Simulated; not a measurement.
# Li3SCl (model structure): convergence and level of theory in optics, part 2 of 2

Settings are changed, step by step, from a base run on Li3SCl (model structure). The cell was made here by substitution or stacking, whether or not such a phase is known. It was built so: All Br replaced by Cl and O replaced by S in the Pm-3m structure of Li3BrO.

DFT, PBE, plane-wave PAW, default files, scalar-relativistic, independent-particle optical response without local fields.

So far, electronic dielectric constant ε∞, mean over x, y and z (by symmetry where fewer were run): step 3 (spectrum) 3.49.

### 6. All-electron LAPW

An all-electron basis checks the pseudopotential approximation; it sums at mesh points, without interpolation.

This step: DFT, PBE, all-electron LAPW, scalar-relativistic, independent-particle optical response without local fields.

input.yaml

```yaml
crystal:
  lattice:
    - [4.591485194, 0.0, 0.0]
    - [0.0, 4.591485194, 0.0]
    - [0.0, 0.0, 4.591485194]
  atoms:
    - { symbol: Cl, position: [0.5, 0.5, 0.5] }
    - { symbol: S, position: [0.0, 0.0, 0.0] }
    - { symbol: Li, position: [0.0, 0.0, 0.5] }
    - { symbol: Li, position: [0.0, 0.5, 0.0] }
    - { symbol: Li, position: [0.5, 0.0, 0.0] }
kpoints:
  mp_grid: { grid: [5, 5, 5] }
scf:
  occupations: { method: fixed }
hamiltonian:
  xc: pbe
  pseudopotentials: { kind: all_electron, lapw: {} }
output:
  optics:
    e_range: [0, 22]
    de: 0.05
    sigma: 0.15
    nscf_kmesh: { grid: [8, 8, 8] }
    bands: { spectra_wanted_up_to: 22 }
```

Launch:

```console
> dft run input.yaml --threads 4 --pin off --max-ram 8192MiB --backend cpu --events-out ev --progress --plain --runs-dir out
```

Numbers of over 12 decimals in the logs are rounded to 6 here.

Log:

```text
[...]
Crystal: 5 atoms, lattice volume = 96.796 Å³
Basis set: ecut = 228.578847 eV, 751 PW (Γ), exchange–correlation at level 2
Bands: 24, of which v1, the nominal top of the filled ones, is band 19 counted from 1 (18 counted from 0)
[...]
k-points: 10 of 125
[...]
SCF 1 converged in 11 iterations: F = -24041.635228 eV  dr2 = 1.22e-12
[...]
SCF converged after 11 iterations
Free energy (F): -24041.635228 eV
[...]
Fermi energy:    1.027337 eV
[...]
(head of the table of spectra)
# eps_inf(xx yy zz) = 3.479061 3.479061 3.479061
# eps_inf_bands = summed_not_served
# eps_inf_summed_bands(xx yy zz) = 3.479061 3.479061 3.479061
# eps_inf_relative_error = 0.0014
# f_sum_n_eff(xx yy zz) = 18.806529 18.806529 18.806529 of n_electrons = 38.000000
# n_bands = 82
# n_bands_set_by = photon_energy
# valid_up_to_ev = 38.620716
# evaluated_top_ev = 286.250000
```

The job ended after 9.6 s (4 threads of Intel Xeon 6975P-C (Granite Rapids), shared host; peak memory 0.58 GiB; 37 s of CPU time).

Read-outs, printed or worked out from the files:

| Property | Result |
| --- | --- |
| electronic dielectric constant ε∞, mean over x, y and z (by symmetry where fewer were run) | 3.479 |
| centre of weight of the strongest loss peak in the window | 19.52 eV |
| least direct gap on the mesh | 4.163 eV |
| bands summed | 82 |
| spectra valid up to | 38.62 eV |
| electrons in the f-sum | 18.81 |

The sum runs over mesh points 0.17 Å⁻¹ apart with no interpolation, so peaks are partly noise of the mesh and static values carry its error.

The Im ε has structure finer than the step of the table below, so its rows give means over 0.5 eV, whole bins alone (the curve runs from 0 to 22 eV). Peaks (eV: height): base run 5.60: 6.13, 6.85: 5.16, 7.95: 6.36, 10.15: 4.35; all-electron LAPW 5.45: 8.13, 6.90: 5.50, 7.75: 6.19, 10.15: 4.55, 11.80: 1.98.

The runs together. Im ε against photon energy; means over each step:

```
photon energy (eV)  base run  all-electron LAPW
               3.5         0                  0
               4.0    0.0807             0.0818
               4.5      1.12               1.19
               5.0      2.73               2.22
               5.5      5.53               6.19
               6.0      3.14               2.81
               6.5      2.80               2.90
               7.0      4.76               4.66
               7.5      4.75               4.97
               8.0      5.87               5.69
               8.5      4.70               4.76
               9.0      3.24               3.15
               9.5      2.36               2.50
              10.0      3.83               3.85
              10.5      3.09               3.02
              11.0      1.57               1.58
              11.5      1.16               1.16
              12.0      1.63               1.62
              12.5      1.19               1.21
              13.0     0.831              0.803
              13.5     0.881              0.887
              14.0     0.833              0.857
              14.5     0.713              0.711
              15.0     0.649              0.630
              15.5     0.549              0.547
              16.0     0.468              0.469
              16.5     0.488              0.522
              17.0     0.618              0.579
              17.5     0.674              0.697
              18.0     0.674              0.691
              18.5     0.587              0.569
              19.0     0.427              0.431
              19.5     0.297              0.288
              20.0     0.184              0.186
              20.5     0.131              0.130
              21.0     0.110              0.102
              21.5     0.104              0.122
```

ε∞ hardly moves (3.485 to 3.479) and the least direct gap stays at 4.16 eV, at 1.9 times the base run's time. This run lacks the estimate for the higher bands; the summed bands alone gave 3.48 in the other. Part of this change is the error of a sum at mesh points without interpolation, not the method.

### 7. Cost and result

Times are for 4 threads of Intel Xeon 6975P-C (Granite Rapids), shared host. The runs compared:

```
no.                                              run  least direct gap on the mesh (eV)  electronic dielectric constant ε∞, mean over x, y and z (by symmetry where fewer were run)   time  memory (GiB)
  1                                         spectrum                              4.162                                                                                       3.485    5 s          0.90
  2  sum at the mesh points, 7×7×7 (k not converged)                              4.324                                                                                       3.485  1.8 s          0.42
  3                            norm-conserving files                              4.165                                                                                       3.490   12 s           1.3
  4              all-electron LAPW (k not converged)                              4.163                                                                                       3.479  9.6 s          0.58
```

### 8. What came out

| Item | Value |
| --- | --- |
| electronic dielectric constant ε∞, mean over x, y and z (by symmetry where fewer were run) (independent particles) | 3.49 |
| absorption onset, first axis (α over 10⁴ cm⁻¹, or the direct gap if that lies higher) | 4.16 eV |
| main peak of Im epsilon, first axis | 7.93 eV |

What this shows: ε∞ changes by under 1 % in “norm-conserving files”, “all-electron LAPW” and “sum at the mesh points, 7×7×7”. Lines 0.15 eV wide carry a tail of absorption under the direct gap, past the threshold already at 4.11 eV. Across the runs of step 7 the least direct gap on the mesh runs from 4.16 eV (spectrum) to 4.32 eV (sum at the mesh points, 7×7×7 (k not converged)), while the wall time spans a factor of 6.6. Excitons and phonon-assisted transitions are missing, and so are local fields; PBE gaps are as a rule too small, which pulls the onset down and ε∞ up. In the base run ε includes the program's bounded estimate of what the bands above those summed add. The cell grew by 32 % in the relaxation, which can come from the guessed start or, where layers or molecules are weakly bound, from the missing dispersion term; a larger cell lowers ε.

[Logs are printed without paths, hosts, clocks, repeated set-up lines and the standing remarks that a program may print on its own settings, such as how far it seeks lower states.]

[Hosts, paths, dates, database ids (printed as entryN), source tags and the programs' standing remarks are cut or masked in the printed files.]
